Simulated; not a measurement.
## Cl_O in SiO2 (P3_221), charge 0

Aim: the structure, spin and electronic states of Cl_O in SiO2 (P3_221) with charge 0. The model is a cell of 72 host atoms with 1 O taken out and 1 Cl put in.

Main program and level: unnamed code; plane-wave PAW DFT, PBEsol and r2SCAN; relaxation and single points of a defect supercell.

**1. Starting point**

The cell holds 72 atoms: 24 Si, 47 O and 1 Cl. Cell: a = 9.896 Å, b = 9.896 Å, c = 10.882 Å, α = 90.0°, β = 90.0°, γ = 120.0°. It derives from SiO2 (space group P3_221). Nearest the centre at fractional (0.294, 0.427, 0.441): Cl5 at 0.00 Å, Si11 at 1.62 Å, Si21 at 1.62 Å, O17 at 2.63 Å, O7 at 2.64 Å, O25 at 2.64 Å, O27 at 2.65 Å, O4 at 2.67 Å.

As a file:

```xyz
72
Lattice="9.8965 0.0000 0.0000 -4.9482 8.5706 0.0000 0.0000 0.0000 10.8825" Properties=species:S:1:pos:R:3 pbc="T T T"
Si   -1.1635    2.0152    1.8137
Si    1.3106    2.2701    0.0000
Si    2.3270    0.0000    3.6275
O    -1.0939    3.1405    2.9817
Cl    0.7926    3.6624    4.7954
O     0.3013    1.7677    1.1679
O     1.3802    1.1448    4.2733
O     2.7754    2.5176    0.6458
O     3.2668    0.6229    2.4595
Si   -1.1635    2.0152    7.2550
Si    1.3106    2.2701    5.4412
Si    2.3270    0.0000    9.0687
O    -1.0939    3.1405    8.4229
O     0.7926    3.6624   10.2367
O     0.3013    1.7677    6.6092
O     1.3802    1.1448    9.7145
O     2.7754    2.5176    6.0870
O     3.2668    0.6229    7.9008
Si   -3.6376    6.3005    1.8137
Si   -1.1635    6.5554    0.0000
Si   -0.1471    4.2853    3.6275
O    -3.5680    7.4258    2.9817
O    -1.6815    7.9477    4.7954
O    -2.1728    6.0530    1.1679
O    -1.0939    5.4301    4.2733
O     0.3013    6.8029    0.6458
O     0.7926    4.9082    2.4595
Si   -3.6376    6.3005    7.2550
Si   -1.1635    6.5554    5.4412
Si   -0.1471    4.2853    9.0687
O    -3.5680    7.4258    8.4229
O    -1.6815    7.9477   10.2367
O    -2.1728    6.0530    6.6092
O    -1.0939    5.4301    9.7145
O     0.3013    6.8029    6.0870
O     0.7926    4.9082    7.9008
Si    3.7848    2.0152    1.8137
Si    6.2589    2.2701    0.0000
Si    7.2752    0.0000    3.6275
O     3.8543    3.1405    2.9817
O     5.7409    3.6624    4.7954
O     5.2495    1.7677    1.1679
O     6.3284    1.1448    4.2733
O     7.7236    2.5176    0.6458
O     8.2150    0.6229    2.4595
Si    3.7848    2.0152    7.2550
Si    6.2589    2.2701    5.4412
Si    7.2752    0.0000    9.0687
O     3.8543    3.1405    8.4229
O     5.7409    3.6624   10.2367
O     5.2495    1.7677    6.6092
O     6.3284    1.1448    9.7145
O     7.7236    2.5176    6.0870
O     8.2150    0.6229    7.9008
Si    1.3106    6.3005    1.8137
Si    3.7848    6.5554    0.0000
Si    4.8011    4.2853    3.6275
O     1.3802    7.4258    2.9817
O     3.2668    7.9477    4.7954
O     2.7754    6.0530    1.1679
O     3.8543    5.4301    4.2733
O     5.2495    6.8029    0.6458
O     5.7409    4.9082    2.4595
Si    1.3106    6.3005    7.2550
Si    3.7848    6.5554    5.4412
Si    4.8011    4.2853    9.0687
O     1.3802    7.4258    8.4229
O     3.2668    7.9477   10.2367
O     2.7754    6.0530    6.6092
O     3.8543    5.4301    9.7145
O     5.2495    6.8029    6.0870
O     5.7409    4.9082    7.9008
```

Known beforehand: the electronic dielectric constant, (2.49, 2.49, 2.52), and the static one, (4.63, 4.63, 4.85), from a response run on this crystal (DFPT, PBEsol) at that run's own cell.

The cell's shortest repeat is 9.9 Å.

The total moment is held at 1 μB.

**2. Geometry, PBEsol**

Each atom starts 0.05 Å or so off its site in a random direction. Forces are taken at one point at (¼, ¼, ¼). The electron count is odd, so at least one spin is unpaired; this run locks the moment at 1 μB.

q0_M1.relax/input.yaml

```yaml
crystal:
  lattice:
    - [4.94823701, 0.0, 0.0]
    - [-2.4741185, 4.28529895, 0.0]
    - [0.0, 0.0, 5.44124108]
  atoms:
    - { symbol: Si, position: [0.0, 0.47026278, 0.33333333] }
    - { symbol: Si, position: [0.52973722, 0.52973722, 0.0] }
    - { symbol: Si, position: [0.47026278, 0.0, 0.66666667] }
    - { symbol: O, position: [0.14535761, 0.73286517, 0.54798097] }
    - { symbol: O, position: [0.58750755, 0.85464239, 0.8813143] }
    - { symbol: O, position: [0.26713483, 0.41249245, 0.21464764] }
    - { symbol: O, position: [0.41249245, 0.26713483, 0.78535236] }
    - { symbol: O, position: [0.85464239, 0.58750755, 0.1186857] }
    - { symbol: O, position: [0.73286517, 0.14535761, 0.45201903] }
  supercell: [2, 2, 2]
  defects: [{ substitution: { at: 4, symbol: Cl } }]
basis:
  ecutwfc: 420
  xc_grid: 2
hamiltonian:
  xc: pbesol
  pseudopotentials: { kind: paw, paw: { folder: soft_1 }, xc_functional: pbe }
kpoints:
  mp_grid: { grid: [1, 1, 1], shift: [0.25, 0.25, 0.25] }
magnetization:
  spin_polarized: true
  initial_magnetization: 1
  spin_locking: { lock_magnetization: hard }
scf:
  occupations: { method: fixed }
  max_iter: 80
output:
  forces: true
  charged_corrections: { epsilon: [2.49, 2.49, 2.52], static_epsilon: [4.63, 4.63, 4.85] }
relax:
  f_tol: 0.02
  max_steps: 80
  random_displacement: { amplitude: 0.05, seed: 6290 }
checkpoint:
  write: "../q0_M1.relax.run"
  compress: false
  write_wavefunctions: true
  write_every: 100000
```

Launch:

```console
$ dft run input.yaml --threads 4 --pin off --max-ram 7536MiB --backend cpu --events-out ev --progress --plain --runs-dir out
```

Numbers of over 12 decimals in the logs are rounded to 6 here.

Log:

```text
[... repeated set-up lines and file paths are left out, and long positions are rounded to six places ...]
Engine: dft, aarch64-unknown-linux-gnu
Pseudopotentials: kind: paw
Pseudopotential: Si, paw, valence charge 4, recommended cutoff 420 eV (normal), soft_1/Si.paw
Pseudopotential: O, paw, valence charge 6, recommended cutoff 420 eV (normal), soft_1/O.paw
Pseudopotential: Cl, paw, valence charge 7, recommended cutoff 420 eV (normal), soft_1/Cl.paw
Functional definition: PBEsol
  exchange = pbesol_x
  correlation = pbesol_c
Crystal: 72 atoms, lattice volume = 923.038 Å³
Basis set: ecut = 420 eV, 18049 PW (Γ), exchange–correlation on 144×144×150 points (8 copies of the dense FFT grid, shifted against one another)
Bands: 265, of which v1, the nominal top of the filled ones, is band 193 counted from 1 (192 counted from 0)
Symmetry: 1 space group operations
k-points: 1
Non-local potential: Si, projectors of the file, l = 0: 2, l = 1: 2, l = 2: 1
Non-local potential: O, projectors of the file, l = 0: 2, l = 1: 2, l = 2: 1
Non-local potential: Cl, projectors of the file, l = 0: 2, l = 1: 2, l = 2: 1
PAW form: soft (Blöchl's): semilocal exchange-correlation on the pseudo side does not see the compensation charge
PAW frozen core: Si, regenerated for the run's functional, and the local potential with it (the file was generated under x = pbe(κ = 0.804, μ = 0.219515), c = pbe(β = 0.066725))
PAW frozen core: O, regenerated for the run's functional, and the local potential with it (the file was generated under x = pbe(κ = 0.804, μ = 0.219515), c = pbe(β = 0.066725))
PAW frozen core: Cl, regenerated for the run's functional, and the local potential with it (the file was generated under x = pbe(κ = 0.804, μ = 0.219515), c = pbe(β = 0.066725))
PAW one-centre angular grid: Si, 110 points (default); XC on 64 Gauss nodes
PAW one-centre angular grid: O, 110 points (default); XC on 64 Gauss nodes
PAW one-centre angular grid: Cl, 110 points (default); XC on 64 Gauss nodes
Initial density: superposition of atomic densities (chi_scale 0.1, normalization cell, long waves kept (reshape's long-wave potential 0.22 eV rms))
Starting moments: Σ|m| = 1 μB on 72 of 72 sites
Initial wavefunctions: pseudopotential atomic-orbital guess
Functional: x = pbesol(κ = 0.804, μ = 0.123457), c = pbesol(β = 0.046)
SCF iter   1: F=—  HF=-42437.749833 eV  |F-HF|=—  |Δ(HF+E_count)|=         —  Δρ=6.11e-2 (↑6.04e-2 ↓6.11e-2)  dr2=1.23e2  dr2_m=1.50e-1  M=1.000 μB ∫|m|=1.039 μB  β_m=0.30  ethr=3.10e-3  ⟨swp⟩=7.5  Hψ=2061  notcnv=0  defer=138
preconditioner: auto → Resta (q_TF=auto, 2.358 Å⁻¹)  ε∞=3.2  [insulator: Δε(μ)=0.075 eV  Ē_g=14.061 eV  n_scr=212 (ndim 8)  ℏωp=20.8 eV  f_vac=0.004  ε∞_Penn≈3.2]
spin=Collinear: Resta preconditioning applied to the charge; magnetization (m = ρ↑ − ρ↓) channel mixes plain (no charge-response kernel on spin).
SCF iter   2: F=—  HF=-42409.932735 eV  |F-HF|=—  |Δ(HF+E_count)|=    2.78e1  Δρ=2.93e-2 (↑2.91e-2 ↓2.93e-2)  dr2=2.93e1  dr2_m=7.66e-2  M=1.000 μB ∫|m|=1.033 μB  β_m=0.42  ethr=3.10e-3  ⟨swp⟩=3.0  Hψ=946  notcnv=0  defer=140
SCF iter   3: F=—  HF=-42403.157410 eV  |F-HF|=—  |Δ(HF+E_count)|=    6.78e0  Δρ=1.23e-2 (↑1.23e-2 ↓1.20e-2)  dr2=2.84e0  dr2_m=1.42e-2  M=1.000 μB ∫|m|=1.177 μB  β_m=0.67  ethr=3.10e-3  ⟨swp⟩=3.0  Hψ=848  notcnv=0  defer=140
SCF iter   4: F=—  HF=-42402.995161 eV  |F-HF|=—  |Δ(HF+E_count)|=   1.62e-1  Δρ=1.37e-3 (↑1.27e-3 ↓1.37e-3)  dr2=5.55e-2  dr2_m=1.21e-3  M=1.000 μB ∫|m|=1.120 μB  β_m=0.81  ethr=7.38e-4  ⟨swp⟩=4.0  Hψ=1022  notcnv=0  defer=141
SCF iter   5: F=—  HF=-42403.050414 eV  |F-HF|=—  |Δ(HF+E_count)|=   5.53e-2  Δρ=6.43e-4 (↑6.14e-4 ↓6.43e-4)  dr2=1.15e-2  dr2_m=1.12e-4  M=1.000 μB ∫|m|=1.065 μB  β_m=0.84  ethr=1.44e-5  ⟨swp⟩=4.0  Hψ=829  notcnv=0  defer=141
SCF iter   6: F=—  HF=-42403.058943 eV  |F-HF|=—  |Δ(HF+E_count)|=   8.53e-3  Δρ=3.89e-4 (↑3.86e-4 ↓3.89e-4)  dr2=3.89e-3  dr2_m=1.61e-5  M=1.000 μB ∫|m|=1.055 μB  β_m=0.75  ethr=2.98e-6  ⟨swp⟩=3.0  Hψ=795  notcnv=0  defer=141
SCF iter   7: F=—  HF=-42403.058538 eV  |F-HF|=—  |Δ(HF+E_count)|=   4.05e-4  Δρ=7.63e-5 (↑7.63e-5 ↓6.98e-5)  dr2=1.74e-4  dr2_m=3.14e-6  M=1.000 μB ∫|m|=1.054 μB  β_m=0.86  ethr=1.01e-6  ⟨swp⟩=2.0  Hψ=769  notcnv=0  defer=141
SCF iter   8: F=—  HF=-42403.058830 eV  |F-HF|=—  |Δ(HF+E_count)|=   2.92e-4  Δρ=3.63e-5 (↑3.63e-5 ↓3.60e-5)  dr2=3.61e-5  dr2_m=1.31e-7  M=1.000 μB ∫|m|=1.054 μB  β_m=0.77  ethr=4.53e-8  ⟨swp⟩=2.5  Hψ=790  notcnv=0  defer=141
SCF iter   9: F=—  HF=-42403.058846 eV  |F-HF|=—  |Δ(HF+E_count)|=   1.62e-5  Δρ=1.02e-5 (↑1.01e-5 ↓1.02e-5)  dr2=2.91e-6  dr2_m=4.45e-8  M=1.000 μB ∫|m|=1.054 μB  β_m=0.75  ethr=2.60e-9  ⟨swp⟩=5.0  Hψ=1694  notcnv=0
SCF iter  10: F=-42403.058850 eV  HF=-42403.058849 eV  |F-HF|=4.24e-7  |Δ(HF+E_count)|=   3.07e-6  Δρ=2.41e-6 (↑2.41e-6 ↓2.14e-6)  dr2=1.94e-7  dr2_m=4.55e-9  M=1.000 μB ∫|m|=1.054 μB  ethr=7.57e-10  ⟨swp⟩=3.5  Hψ=1213  notcnv=0
SCF 1 converged in 10 iterations: F = -42403.058850 eV  dr2 = 1.94e-7
  greatest PAW one-centre occupation: 0.926 electrons in one spin orbital (limit 2), on the Cl atom at site 4 (counted from 0), in its partial waves of l = 0
relax step   1: F+E_penalty+E_count = -42403.05884969 eV  Δ(F+E_penalty+E_count) = +0.000e0 eV  max|allowed force component| = 1.613e1 eV/Å  Δτ_max = 0.0000 Å  (10 SCF iters, dr2 threshold 1.00e-5 eV, accepted)
[... the SCF cycles and remarks between the steps are left out from here to the last step ...]
relax step   2: F+E_penalty+E_count = -42410.74502770 eV  Δ(F+E_penalty+E_count) = -7.686e0 eV  max|allowed force component| = 7.051e0 eV/Å  Δτ_max = 0.1970 Å  (10 SCF iters, dr2 threshold 1.00e-4 eV, accepted)
relax step   3: F+E_penalty+E_count = -42413.91656874 eV  Δ(F+E_penalty+E_count) = -3.172e0 eV  max|allowed force component| = 1.366e0 eV/Å  Δτ_max = 0.1948 Å  (6 SCF iters, dr2 threshold 1.00e-4 eV, accepted)
relax step   4: F+E_penalty+E_count = -42414.55500028 eV  Δ(F+E_penalty+E_count) = -6.384e-1 eV  max|allowed force component| = 7.380e-1 eV/Å  Δτ_max = 0.2000 Å  (7 SCF iters, dr2 threshold 1.00e-4 eV, accepted)
relax step   5: F+E_penalty+E_count = -42414.77885600 eV  Δ(F+E_penalty+E_count) = -2.239e-1 eV  max|allowed force component| = 4.991e-1 eV/Å  Δτ_max = 0.2000 Å  (7 SCF iters, dr2 threshold 3.40e-5 eV, accepted)
relax step   6: F+E_penalty+E_count = -42414.85133367 eV  Δ(F+E_penalty+E_count) = -7.248e-2 eV  max|allowed force component| = 4.127e-1 eV/Å  Δτ_max = 0.0787 Å  (6 SCF iters, dr2 threshold 7.27e-5 eV, accepted)
[...]
relax step  10: F+E_penalty+E_count = -42415.36509370 eV  Δ(F+E_penalty+E_count) = -1.316e-1 eV  max|allowed force component| = 7.080e-1 eV/Å  Δτ_max = 0.2000 Å  (6 SCF iters, dr2 threshold 1.00e-4 eV, accepted)
relax step  11: F+E_penalty+E_count = -42415.36007297 eV  Δ(F+E_penalty+E_count) = +5.021e-3 eV  max|allowed force component| = 9.772e-1 eV/Å  Δτ_max = 0.1410 Å  (6 SCF iters, dr2 threshold 1.00e-4 eV, rejected (line search))
relax step  12: F+E_penalty+E_count = -42415.42232036 eV  Δ(F+E_penalty+E_count) = -5.723e-2 eV  max|allowed force component| = 3.474e-1 eV/Å  Δτ_max = 0.0705 Å  (9 SCF iters, accepted)
relax step  13: F+E_penalty+E_count = -42415.44451503 eV  Δ(F+E_penalty+E_count) = -2.219e-2 eV  max|allowed force component| = 2.169e-1 eV/Å  Δτ_max = 0.0976 Å  (6 SCF iters, dr2 threshold 2.90e-5 eV, accepted)
relax step  14: F+E_penalty+E_count = -42415.44147802 eV  Δ(F+E_penalty+E_count) = +3.037e-3 eV  max|allowed force component| = 2.788e-1 eV/Å  Δτ_max = 0.1500 Å  (7 SCF iters, dr2 threshold 1.13e-5 eV, rejected (line search))
relax step  15: F+E_penalty+E_count = -42415.46159061 eV  Δ(F+E_penalty+E_count) = -1.708e-2 eV  max|allowed force component| = 5.465e-2 eV/Å  Δτ_max = 0.0724 Å  (9 SCF iters, accepted)
relax step  16: F+E_penalty+E_count = -42415.46279876 eV  Δ(F+E_penalty+E_count) = -1.208e-3 eV  max|allowed force component| = 3.874e-2 eV/Å  Δτ_max = 0.0182 Å  (7 SCF iters, accepted)
relax step  17: F+E_penalty+E_count = -42415.46256264 eV  Δ(F+E_penalty+E_count) = +2.361e-4 eV  max|allowed force component| = 5.836e-2 eV/Å  Δτ_max = 0.0278 Å  (7 SCF iters, rejected (line search))
SCF iter   1: F=—  HF=-42415.465307 eV  |F-HF|=—  |Δ(HF+E_count)|=         —  Δρ=2.81e-4 (↑2.67e-4 ↓2.81e-4)  dr2=1.90e-3  dr2_m=4.97e-5  M=1.000 μB ∫|m|=1.040 μB  β_m=0.30  ethr=4.83e-6  ⟨swp⟩=6.0  Hψ=1250  notcnv=0  defer=141
SCF iter   2: F=—  HF=-42415.465000 eV  |F-HF|=—  |Δ(HF+E_count)|=   3.08e-4  Δρ=1.99e-4 (↑1.91e-4 ↓1.99e-4)  dr2=9.33e-4  dr2_m=2.60e-5  M=1.000 μB ∫|m|=1.040 μB  β_m=0.65  ethr=4.93e-7  ⟨swp⟩=1.5  Hψ=547  notcnv=0  defer=141
SCF iter   3: F=—  HF=-42415.464782 eV  |F-HF|=—  |Δ(HF+E_count)|=   2.18e-4  Δρ=3.72e-5 (↑3.66e-5 ↓3.72e-5)  dr2=3.26e-5  dr2_m=3.60e-7  M=1.000 μB ∫|m|=1.040 μB  β_m=0.64  ethr=2.42e-7  ⟨swp⟩=2.5  Hψ=689  notcnv=0  defer=141
SCF iter   4: F=—  HF=-42415.463785 eV  |F-HF|=—  |Δ(HF+E_count)|=   9.97e-4  Δρ=1.40e-5 (↑1.40e-5 ↓1.40e-5)  dr2=4.87e-6  dr2_m=1.02e-7  M=1.000 μB ∫|m|=1.040 μB  β_m=0.69  ethr=8.47e-9  ⟨swp⟩=2.0  Hψ=767  notcnv=0  defer=136
SCF iter   5: F=—  HF=-42415.463785 eV  |F-HF|=—  |Δ(HF+E_count)|=   4.64e-7  Δρ=4.70e-6 (↑4.70e-6 ↓4.38e-6)  dr2=6.83e-7  dr2_m=1.29e-8  M=1.000 μB ∫|m|=1.040 μB  β_m=0.71  ethr=1.27e-9  ⟨swp⟩=2.5  Hψ=686  notcnv=0  defer=136
SCF iter   6: F=—  HF=-42415.463786 eV  |F-HF|=—  |Δ(HF+E_count)|=   2.10e-7  Δρ=1.90e-6 (↑1.86e-6 ↓1.90e-6)  dr2=1.22e-7  dr2_m=8.95e-10  M=1.000 μB ∫|m|=1.040 μB  β_m=0.78  ethr=2.60e-11  ⟨swp⟩=5.0  Hψ=1794  notcnv=0
SCF iter   7: F=-42415.463786 eV  HF=-42415.463786 eV  |F-HF|=9.66e-9  |Δ(HF+E_count)|=   3.37e-8  Δρ=1.00e-6 (↑1.00e-6 ↓9.60e-7)  dr2=2.95e-8  dr2_m=8.08e-11  M=1.000 μB ∫|m|=1.040 μB  ethr=2.60e-11  ⟨swp⟩=4.0  Hψ=1599  notcnv=0
SCF 18 converged in 7 iterations: F = -42415.463786 eV  dr2 = 2.95e-8
relax step  18: F+E_penalty+E_count = -42415.46378567 eV  Δ(F+E_penalty+E_count) = -9.869e-4 eV  max|allowed force component| = 1.765e-2 eV/Å  Δτ_max = 0.0134 Å  (7 SCF iters, accepted)
NSCF: frozen V_eff on 1 k-points
the band table was solved once a step of the walk had ended and its energy, with any forces and stress, was formed, with the checks that follow a solve (2876 applications of the Hamiltonian). They found nothing against the state; [...]
SCF converged after 7 iterations
Stability checked in part: among states of this total moment the steps that led to this state did not find it unstable. No probe was made; neither looks for a lower state of another moment (fixed_total_moment; see scf.lower_state_search)
Magnetization: 1.0000 μB (193.0000 up, 192.0000 down)
Absolute magnetization: 1.0408 μB (∫|ρ↑−ρ↓|, with the PAW one-centre terms)
Spin contamination: 0.0018 ħ² per cell (⟨S²⟩ above its minimum at these occupations)
Per-site moments (μB) at R_I (Å): [(5.0473517513769525e-5, 0.666454), (2.5541248808310247e-5, 0.668447), (0.00334696, 0.666622), [... 69 left out ...]
Free energy (F): -42415.463786 eV
Harris-Foulkes:  -42415.463786 eV  (|F-HF|=9.66e-9)
Internal energy: -42415.463786 eV  (E = F + TS)
E sigma→0 (E₀):  -42415.463786 eV
Fermi energy:    6.049661 (↑ 6.049661, ↓ 2.458625) eV
--- Per-component energies (eV) ---
  E_band       = -1659.059741
  E_kinetic    = 9276.837389
  E_local      = -23152.684864  (includes V_loc(G=0)·N_el)
  E_nonlocal   = 3039.987004
  E_hartree    = 8440.565475
  E_xc         = -4796.450376
  E_vxc        = -5560.066068  (∫ρ·V_xc dr)
  E_paw        = -20018.352313  (= ΣΔE_a)
  E_vpaw       = -2144.302354  (= ΣTr[D̂ρ^β])
  E_aug_tail   = 0.039281  (compensation charges beyond the density's cutoff)
  E_ewald      = -15207.899804
  E_core_change = 2.494421  (= ΣΔE_core)
  E_smearing   = -0.000000  (= −TS)
  E_closure    = 0.000000  (closes the sum)
  Σ components = -42415.463786   (vs F -42415.463786, Δ=0.00e0)
--- Forces (eV/Å), atoms counted from 1 ---
  atom   1  Si    -0.00238987     0.00447418     0.00107221
  atom   2  Si     0.00296049    -0.00222787    -0.00615051
  [... 1 atom left out ...]
  atom   4  O     -0.00234733    -0.00588125    -0.00120899
  atom   5  Cl     0.01764611     0.00076141     0.00672282
  [... 1 atom left out ...]
  atom   7  O     -0.00446446     0.00158037    -0.00208439
  [... 3 atoms left out ...]
  atom  11  Si     0.00478168    -0.01564550     0.01164725
  [... 3 atoms left out ...]
  atom  15  O      0.00779180    -0.00022379    -0.00651731
  [... 1 atom left out ...]
  atom  17  O     -0.00419945     0.01146836    -0.00943186
  [... 3 atoms left out ...]
  atom  21  Si    -0.00526337    -0.00044497    -0.01510763
  [... 3 atoms left out ...]
  atom  25  O     -0.00081165     0.00119494     0.00752769
  [... 1 atom left out ...]
  atom  27  O     -0.01371883    -0.00507663     0.00701937
  [... 8 atoms left out ...]
  atom  36  O      0.00237407    -0.00352793    -0.00273817
  [... 36 atoms left out ...]
  max |Σ_I F_I| component: 2.49e-5 eV/Å
--- Band table (eV) ---
  k-point 0 ↑: bands = ["-16.7219", "-16.5940", "-16.5374", "-16.4899", [... 257 left out ...] "14.0393", "14.0953", "14.1161", "14.1617"]
  k-point 0 ↓: bands = ["-16.7202", "-16.5919", "-16.5357", "-16.4878", [... 257 left out ...] "14.0519", "14.1097", "14.1283", "14.1854"]
--- Relaxed structure (18 steps of the walk, 15 accepted, 0 SCFs on fresh bases) ---
  F+E_penalty+E_count = -42415.46378567 eV   max|allowed force component| = 1.765e-2 eV/Å
  atoms:
    - { symbol: Si, position: [-0.000237, 0.233565, 0.167688] }
    - { symbol: Si, position: [0.269884, 0.272492, 0.001254] }
    [... 1 atom left out ...]
    - { symbol: O, position: [0.075773, 0.362279, 0.278755] }
    - { symbol: Cl, position: [0.408292, 0.505847, 0.395972] }
    [... 1 atom left out ...]
    - { symbol: O, position: [0.188697, 0.120529, 0.401650] }
    [... 3 atoms left out ...]
    - { symbol: Si, position: [0.241351, 0.246769, 0.515291] }
    [... 3 atoms left out ...]
    - { symbol: O, position: [0.120454, 0.169521, 0.632939] }
    [... 1 atom left out ...]
    - { symbol: O, position: [0.415158, 0.280744, 0.560251] }
    [... 3 atoms left out ...]
    - { symbol: Si, position: [0.232757, 0.522831, 0.311105] }
    [... 3 atoms left out ...]
    - { symbol: O, position: [0.192510, 0.630932, 0.396215] }
    [... 1 atom left out ...]
    - { symbol: O, position: [0.326050, 0.600034, 0.185433] }
    [... 8 atoms left out ...]
    - { symbol: O, position: [0.361527, 0.564702, 0.720409] }
    [... 36 atoms left out ...]
```

The job ended after 7.1 min (4 threads of Arm Neoverse V1, shared host; peak memory 2.7 GiB; 28 min of CPU time).

Step by step:

```
step  energy less that of the first step (eV)  largest force component (eV/Å)
   1                                   0.0000                         16.1297
   2                                  -7.6862                          7.0507
   3                                 -10.8577                          1.3659
   4                                 -11.4961                          0.7380
   5                                 -11.7200                          0.4991
   6                                 -11.7925                          0.4127
   7                                 -11.9353                          0.3336
   8                                 -12.0575                          0.3535
   9                                 -12.1747                          0.4130
  10                                 -12.3062                          0.7080
  11                                 -12.3012                          0.9772
  12                                 -12.3635                          0.3474
  13                                 -12.3857                          0.2169
  14                                 -12.3826                          0.2788
  15                                 -12.4027                          0.0546
  16                                 -12.4039                          0.0387
  17                                 -12.4037                          0.0584
  18                                 -12.4049                          0.0176
```

Relaxation steps 11, 14, 17 were tried and not accepted.

The atoms that moved most (Å, from the sites as typed, ahead of the random displacement, the mean shift of all atoms taken out):

```
atom      dx      dy      dz  length
 Cl5   0.742   0.676  -0.487   1.115
 O27  -0.538   0.237  -0.442   0.736
 O15   0.049  -0.312   0.278   0.421
 O26   0.040   0.275  -0.209   0.347
Si21  -0.139   0.198  -0.242   0.343
Si11  -0.146  -0.152   0.166   0.269
 O61   0.240   0.010   0.044   0.244
Si55  -0.111   0.117  -0.170   0.234
```

The largest force component ends at 0.0176 eV/Å, within the tolerance of 0.02 eV/Å. The energy fell by 12.40 eV, counted from the randomly displaced start.

Neighbours of Cl5 at the end:

```
atom  distance (Å)
Si21         2.047
Si11         2.599
 O27         2.746
 O61         2.787
 O17         2.884
 O25         2.956
 O40         3.002
 O69         3.112
  O4         3.130
```

Among the bonds that opened: Si11–Cl5 1.62 to 2.60 Å.

(Continued in part 2 of 3.)

[Logs are printed without paths, hosts, clocks, repeated set-up lines and the standing remarks that a program may print on its own settings, such as how far it seeks lower states.]

[Hosts, paths, dates, database ids (printed as entryN), source tags and the programs' standing remarks are cut or masked in the printed files.]

[A defect's name tells the site on which it was built; relaxed atoms can leave that site.]

[For some hosts the program warned that the k-mesh of the response run may be too coarse for force constants and the static dielectric constant; such warnings are not shown here.]
